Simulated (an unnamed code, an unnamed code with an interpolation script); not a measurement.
**G0W0 band structure of K2SnCl6 (Fm-3m)**

Wanted: quasiparticle gap and band widths of K2SnCl6 (Fm-3m) over the whole zone.

Main program and level: unnamed code; PBEsol, Wannier functions and G0W0, plane waves, PAW.

The database entry behind the starting cell is an old determination (1935), so it need not match the best structure at ambient conditions.

### 1. Starting point

Symmetry: Fm-3m, No. 225, cubic system. Conventional cell: a = 9.983 Å, b = 9.983 Å, c = 9.983 Å, α = 90.00°, β = 90.00°, γ = 90.00°. K has 12 Cl at 3.53 Å nearest. Nearest to Sn lie 6 Cl at 2.45 Å. Nearest to Cl lie 1 Sn at 2.45 Å and 4 K at 3.53 Å. Farther neighbours and most contacts between anions are not listed.

The cell and positions come from the Crystallography Open Database and are kept as given unless a step says otherwise.

### 2. PBEsol bands

Levels along a band path, at the cheap level, show where the edges lie and whether the meshes to come will hold them.

This step: DFT, PBEsol, plane waves, PAW; PAW set soft_1.

input.yaml

```yaml
crystal:
  lattice:
    - [0.0, 4.9915, 4.9915]
    - [4.9915, 0.0, 4.9915]
    - [4.9915, 4.9915, 0.0]
  atoms:
    - { symbol: K, position: [0.25, 0.25, 0.25] }
    - { symbol: K, position: [0.75, 0.75, 0.75] }
    - { symbol: Sn, position: [0.0, 0.0, 0.0] }
    - { symbol: Cl, position: [0.755, 0.245, 0.245] }
    - { symbol: Cl, position: [0.245, 0.755, 0.245] }
    - { symbol: Cl, position: [0.245, 0.755, 0.755] }
    - { symbol: Cl, position: [0.755, 0.245, 0.755] }
    - { symbol: Cl, position: [0.245, 0.245, 0.755] }
    - { symbol: Cl, position: [0.755, 0.755, 0.245] }
kpoints:
  mp_grid: { grid: [4, 4, 4] }
  band_path:
    path:
      - [[0.0, 0.0, 0.0], [0.5, 0.0, 0.5], [0.625, 0.25, 0.625]]
      - [[0.375, 0.375, 0.75], [0.0, 0.0, 0.0], [0.5, 0.5, 0.5], [0.5, 0.25, 0.75], [0.5, 0.0, 0.5]]
    npoints: 10
hamiltonian:
  xc: pbesol
  pseudopotentials: { kind: paw, paw: { folder: soft_1 }, xc_functional: pbe }
scf:
  occupations: { method: fermi_dirac, width: 0.02 }
  n_extra_bands: 132
output:
  eigenvalues: true
  forces: true
  stress: true
  fatbands: true
  write_density: true
  write_potential: true
  elf: true
  volumetric_format: npy
```

Run with:

```
$ dft run input.yaml --threads 2 --pin off --max-ram 92160MiB --backend cuda --events-out ev --progress --plain --runs-dir out --devices 1 --max-vram 13GiB
```

Numbers of over 12 decimals in the logs are rounded to 6 here.

Log:

```text
scf.n_extra_bands = 132 over 37 filled bands (N_el = 74.0): the run solves 169 bands
GPUs: using 1 of 1 available (devices: 1).
Engine: dft, x86_64-unknown-linux-gnu
Pseudopotentials: kind: paw
Pseudopotential: K, paw, valence charge 9, recommended cutoff 420 eV (normal), soft_1/K.paw
Pseudopotential: Sn, paw, valence charge 14, recommended cutoff 420 eV (normal), soft_1/Sn.paw
Pseudopotential: Cl, paw, valence charge 7, recommended cutoff 420 eV (normal), soft_1/Cl.paw
Functional definition: PBEsol
  exchange = pbesol_x
  correlation = pbesol_c
device memory: the entry about to start is reckoned to put 4.8 GiB on a device that reports 44.7 GiB free (of which the cap on the GPU budget leaves the run 13.0 GiB)
GPU FFT provider: cuFFT
GPU libraries: cuBLAS 13.8.2, cuFFT 12.4.0, cuSOLVER 12.3.4
Crystal: 9 atoms, lattice volume = 248.727 Å³
Basis set: ecut = 420 eV, 4909 PW (Γ), exchange–correlation on 96×96×96 points (8 copies of the dense FFT grid, shifted against one another)
Bands: 169, of which v1, the nominal top of the filled ones, is band 37 counted from 1 (36 counted from 0)
Symmetry: 48 space group operations
Space group: Fm-3m (ITA 225), of the structure as read, at distance tolerance 6.3e-5 Å
k-points: 8 of 64
Non-local potential: K, projectors of the file, l = 0: 3, l = 1: 2, l = 2: 2
Non-local potential: Sn, projectors of the file, l = 0: 2, l = 1: 2, l = 2: 2, l = 3: 1
Non-local potential: Cl, projectors of the file, l = 0: 2, l = 1: 2, l = 2: 1
PAW form: soft (Blöchl's): semilocal exchange-correlation on the pseudo side does not see the compensation charge
PAW frozen core: K, regenerated for the run's functional, and the local potential with it (the file was generated under x = pbe(κ = 0.804, μ = 0.219515), c = pbe(β = 0.066725))
PAW frozen core: Sn, regenerated for the run's functional, and the local potential with it (the file was generated under x = pbe(κ = 0.804, μ = 0.219515), c = pbe(β = 0.066725))
PAW frozen core: Cl, regenerated for the run's functional, and the local potential with it (the file was generated under x = pbe(κ = 0.804, μ = 0.219515), c = pbe(β = 0.066725))
PAW one-centre angular grid: K, 110 points (default); XC on 64 Gauss nodes
PAW one-centre angular grid: Sn, 590 points (default); XC on 64 Gauss nodes
PAW one-centre angular grid: Cl, 110 points (default); XC on 64 Gauss nodes
Initial density: superposition of atomic densities (chi_scale 0.1, normalization cell, long waves kept (reshape's long-wave potential 0.01 eV rms))
Initial wavefunctions: pseudopotential atomic-orbital guess
GPU buffer pool allocated for 110592 grid points (all kernels)
GPU transforms: local potential and band sums: pruned to the plane-wave sphere, on 48×48×48
Functional: x = pbesol(κ = 0.804, μ = 0.123457), c = pbesol(β = 0.046)
SCF iter   1: F=—  HF=-15363.310201 eV  |F-HF|=—  |Δ(HF+E_count)|=         —  Δρ=4.24e-2  dr2=7.48e0  ethr=3.10e-3  ⟨swp⟩=5.6  Hψ=6783  notcnv=0  defer=681
preconditioner: auto → Resta (q_TF=auto, 2.229 Å⁻¹)  ε∞=1.5  [insulator: Δε(μ)=2.349 eV  Ē_g=26.766 eV  σ=0.020 eV  W_gap=1.00  n_scr=58 (ndim 8)  ℏωp=18.2 eV  f_vac=0.003  D(μ)=0.00/eV (n_scr^D=0)  ε∞_Penn≈1.5]
SCF iter   2: F=—  HF=-15360.440350 eV  |F-HF|=—  |Δ(HF+E_count)|=    2.87e0  Δρ=1.44e-2  dr2=1.03e0  ethr=3.10e-3  ⟨swp⟩=2.0  Hψ=1905  notcnv=0  defer=999
SCF iter   3: F=—  HF=-15359.952268 eV  |F-HF|=—  |Δ(HF+E_count)|=   4.88e-1  Δρ=5.09e-3  dr2=1.09e-1  ethr=1.39e-3  ⟨swp⟩=3.6  Hψ=1320  notcnv=0  defer=1003
SCF iter   4: F=—  HF=-15359.908611 eV  |F-HF|=—  |Δ(HF+E_count)|=   4.37e-2  Δρ=1.37e-3  dr2=5.99e-3  ethr=1.47e-4  ⟨swp⟩=2.9  Hψ=575  notcnv=0  defer=1003
SCF iter   5: F=—  HF=-15359.907332 eV  |F-HF|=—  |Δ(HF+E_count)|=   1.28e-3  Δρ=2.69e-4  dr2=1.31e-4  ethr=8.10e-6  ⟨swp⟩=2.6  Hψ=927  notcnv=0  defer=999
SCF iter   6: F=—  HF=-15359.907422 eV  |F-HF|=—  |Δ(HF+E_count)|=   9.04e-5  Δρ=5.15e-5  dr2=8.45e-6  ethr=1.77e-7  ⟨swp⟩=2.2  Hψ=606  notcnv=0  defer=999
SCF iter   7: F=—  HF=-15359.907615 eV  |F-HF|=—  |Δ(HF+E_count)|=   1.93e-4  Δρ=1.24e-5  dr2=6.89e-7  ethr=1.14e-8  ⟨swp⟩=2.0  Hψ=1298  notcnv=0  defer=999
SCF iter   8: F=-15359.907615 eV  HF=-15359.907615 eV  |F-HF|=3.90e-9  |Δ(HF+E_count)|=   4.97e-8  Δρ=2.58e-6  dr2=2.81e-8  ethr=1.35e-10  ⟨swp⟩=27.8  Hψ=16475  notcnv=0
SCF 1 converged in 8 iterations: F = -15359.907615 eV  dr2 = 2.81e-8
[...]
device memory: the entry about to start is reckoned to put 3.8 GiB on a device that reports 44.6 GiB free (of which the cap on the GPU budget leaves the run 13.0 GiB)
NSCF: frozen V_eff on 62 k-points
SCF converged after 8 iterations
Free energy (F): -15359.907615 eV
Harris-Foulkes:  -15359.907615 eV  (|F-HF|=3.90e-9)
Internal energy: -15359.907615 eV  (E = F + TS)
E sigma→0 (E₀):  -15359.907615 eV
Fermi energy:    3.291854 eV
--- Per-component energies (eV) ---
  E_band       = -511.030046
  E_kinetic    = 1592.188492
  E_local      = -4352.073436  (includes V_loc(G=0)·N_el)
  E_nonlocal   = 364.146992
  E_hartree    = 1697.393325
  E_xc         = -1029.176893
  E_vxc        = -1103.338259  (∫ρ·V_xc dr)
  E_paw        = -9672.850897  (= ΣΔE_a)
  E_vpaw       = -406.742336  (= ΣTr[D̂ρ^β])
  E_aug_tail   = 0.000928  (compensation charges beyond the density's cutoff)
  E_ewald      = -3960.507331
  E_core_change = 0.971203  (= ΣΔE_core)
  E_smearing   = -0.000000  (= −TS)
  E_closure    = -0.000000  (closes the sum)
  Σ components = -15359.907615   (vs F -15359.907615, Δ=0.00e0)
--- Forces (eV/Å), atoms counted from 1 ---
  atom   1  K     -0.00000000     0.00000000     0.00000000
  atom   2  K      0.00000000     0.00000000    -0.00000000
  atom   3  Sn     0.00000000     0.00000000    -0.00000000
  atom   4  Cl    -0.05225021     0.00000000     0.00000000
  atom   5  Cl     0.00000000    -0.05225021     0.00000000
  atom   6  Cl     0.05225021     0.00000000    -0.00000000
  atom   7  Cl    -0.00000000     0.05225021     0.00000000
  atom   8  Cl     0.00000000    -0.00000000    -0.05225021
  atom   9  Cl     0.00000000     0.00000000     0.05225021
  max |Σ_I F_I| component: 4.79e-17 eV/Å
--- Stress (GPa, compression-positive) ---
       -0.230661      -0.000000      -0.000000
       -0.000000      -0.230661      -0.000000
        0.000000      -0.000000      -0.230661
  P = ⅓ Tr σ = -0.2307 GPa (-2.307 kbar)
--- Band table (eV; the first three rows and the last of 8) ---
  k-point 0: bands = [... 33 lower, 1.5831, 2.1119, 2.1119, 2.1119, 4.4304, 7.4338, 8.4542, 8.4542, ... 128 higher]
  k-point 1: bands = [... 33 lower, 1.6087, 1.9485, 1.9485, 1.9956, 4.9123, 7.9811, 8.3613, 8.9955, ... 128 higher]
  k-point 2: bands = [... 33 lower, 1.6243, 1.8057, 1.8367, 1.8367, 5.3783, 8.1746, 8.9617, 9.1562, ... 128 higher]
  k-point 7: bands = [... 33 lower, 1.3664, 1.4852, 1.7814, 1.7814, 5.6690, 9.1639, 9.5385, 9.5385, ... 128 higher]
```

The job ended after 17 s (1 × NVIDIA H100 80GB HBM3 (shared by 6 runs) with 2 threads of AMD EPYC 7R13 (Zen 3), shared host; peak memory 1.1 GiB; 29 s of CPU time).

Reading the cycles: dr2 is the Hartree energy of the density residual (eV), the measure of convergence; HF is the Harris–Foulkes estimate of the energy, which meets the free energy F at convergence.

This step gave:

```yaml
pressure: -0.2307 GPa
filled_bands: 37
gap: 2.319 eV
valence_top_at: Γ
conduction_bottom_at: Γ
least_direct_gap: 2.319 eV
```

The gap is direct, at Γ.

Electrostatic potential energy in the ac plane of the conventional cell at fractional y = 0.000, with atoms of Sn and Cl within 0.2 Å of it. With pseudopotentials it is smooth inside the atoms' cores, unlike the true potential.

Ten even steps from '_' (-37 eV) to '@' (9 eV), each cell a mean:
```
%%==--####::____..**@@@@@@@@@@@@@@@@%%--______==##++::##
::--**%%%%**----**%%@@@@@@@@@@@@@@@@@@##==--++%%%%##==::
**##%%@@@@@@@@@@@@@@@@@@@@@@@@@@@@@@@@@@@@@@@@@@@@%%%%**
**##%%@@@@@@@@@@@@@@@@@@@@%%%%%%@@@@@@@@@@@@@@@@@@@@%%**
__::##@@@@@@@@@@@@@@@@@@**::..--%%@@@@@@@@@@@@@@@@%%==..
____++@@@@@@@@@@@@@@@@%%::______++@@@@@@@@@@@@@@@@##::__
__..**@@@@@@@@@@@@@@@@%%::______++@@@@@@@@@@@@@@@@%%--__
==**%%@@@@@@@@@@@@@@@@@@**--::==%%@@@@@@@@@@@@@@@@@@##==
@@@@@@@@@@@@@@@@@@@@@@@@%%####%%%%@@@@@@@@@@@@@@@@@@@@@@
@@@@@@@@@@@@%%##%%@@@@%%**++==**##%%@@%%####%%@@@@@@@@@@
@@@@@@@@@@**::..::**%%**::====::==##%%==....--%%@@@@@@@@
@@@@@@@@%%::______==##==--@@@@**--##**..______**@@@@@@@@
@@@@@@@@%%--______==##++::##%%==--####::____..**@@@@@@@@
@@@@@@@@@@##==--++%%%%##==::::--**%%%%**----**%%@@@@@@@@
@@@@@@@@@@@@@@@@@@@@@@%%%%****##%%@@@@@@@@@@@@@@@@@@@@@@
%%%%@@@@@@@@@@@@@@@@@@@@%%****##%%@@@@@@@@@@@@@@@@@@@@%%
..--%%@@@@@@@@@@@@@@@@%%==..__::##@@@@@@@@@@@@@@@@@@**::
____++@@@@@@@@@@@@@@@@##::______++@@@@@@@@@@@@@@@@%%::__
____++@@@@@@@@@@@@@@@@%%--____..**@@@@@@@@@@@@@@@@%%::__
::==%%@@@@@@@@@@@@@@@@@@##====**%%@@@@@@@@@@@@@@@@@@**--
##%%%%@@@@@@@@@@@@@@@@@@@@@@@@@@@@@@@@@@@@@@@@@@@@@@%%##
==**##%%@@%%####%%@@@@@@@@@@@@@@@@@@@@@@%%##%%@@@@%%**++
==::==##%%==....--%%@@@@@@@@@@@@@@@@@@**::..::**%%**::==
@@**--##**..______**@@@@@@@@@@@@@@@@%%::______==##==--@@
```
Columns run along a (10.0 Å; values clipped at the 3rd and 97th percentile), rows up along c (10.0 Å), edges of the conventional cell, whose origin can differ from the input's. Atoms in or near the plane, at fractional coordinates: Sn at (0.00, 0.00), Sn at (0.50, 0.50), Cl at (0.25, 0.00), Cl at (0.75, 0.50), Cl at (0.76, 0.00), Cl at (0.26, 0.50), Cl at (0.00, 0.25), Cl at (0.50, 0.75), Cl at (0.50, 0.26), Cl at (0.00, 0.76).

ELF in the ac plane of the conventional cell at fractional y = 0.000, with atoms of Sn and Cl within 0.2 Å of it. It is the smooth field of the valence electrons, not physical close to the nuclei.

Ten even steps from '_' (0.00) to '@' (0.88), each cell a mean:
```
____::==%%%%****@@@@**::__________==%%@@##**%%@@**--..__
..::::--**@@@@@@@@%%==____________::**@@@@@@@@%%==::::..
==--::..::**%%@@%%==____::====--..__::**%%@@##==....--==
%%%%**::__..====::__..==##%%%%%%**::__..====::__..==##%%
##%%@@**::__________==%%@@@@%%@@@@**::________..==%%@@%%
--%%@@%%==________::##@@@@**==%%@@%%==________::##@@@@++
##@@@@%%==________::**@@@@**++%%@@%%--________::**@@@@##
@@@@%%++..__....____--##%%%%%%@@%%++..__....____--##@@@@
##**--____--****==::..--++####**==....--****++..__::++##
::..____==%%@@@@%%**::..::----::::..==##@@@@@@**::__..::
______--##@@@@%%@@%%++::::..__..::--##@@%%@@@@%%++..____
______==%%@@**--**@@**--..______::==%%%%====%%@@**::____
______==%%@@##**%%@@**--..______::==%%%%****@@@@**::____
______::**@@@@@@@@%%==::::....::::--**@@@@@@@@%%==______
==--..__::**%%@@##==....--====--::..::**%%@@%%==____::==
%%%%**::__..====::__..==##%%%%%%**::__..====::__..==##%%
%%@@@@**::________..==%%@@%%##%%@@**::__________==%%@@@@
==%%@@%%==________::##@@@@++--%%@@%%==________::##@@@@**
++%%@@%%--________::**@@@@####@@@@%%==________::**@@@@**
%%@@%%++..__....____--##@@@@@@@@%%++..__....____--##%%%%
##**==....--****++..__::++####**--____--****==::..--++##
--::::..==##@@@@@@**::__..::::..____==%%@@@@%%**::..::--
__..::--##@@%%@@@@%%++..__________--##@@@@%%@@%%++::::..
____::==%%%%====%%@@**::__________==%%@@**--**@@**--..__
```
Columns run along a (10.0 Å), rows up along c (10.0 Å), edges of the conventional cell, whose origin can differ from the input's. Atoms in or near the plane, at fractional coordinates: Sn at (0.00, 0.00), Sn at (0.50, 0.50), Cl at (0.25, 0.00), Cl at (0.75, 0.50), Cl at (0.76, 0.00), Cl at (0.26, 0.50), Cl at (0.00, 0.25), Cl at (0.50, 0.75), Cl at (0.50, 0.26), Cl at (0.00, 0.76).

(Continued in part 2 of 3.)

[Paths, hosts, dates, memory and timing lines, banners, echoed tables and standing remarks are left out of the program output.]

[Logs are printed without paths, hosts, clocks, repeated set-up lines and the standing remarks that a program may print on its own settings, such as how far it seeks lower states.]

[Runs of the session that timed out or met a known fault of the program may be left out.]

[Hosts, paths, dates, database ids (printed as entryN), source tags and the programs' standing remarks are cut or masked in the printed files.]
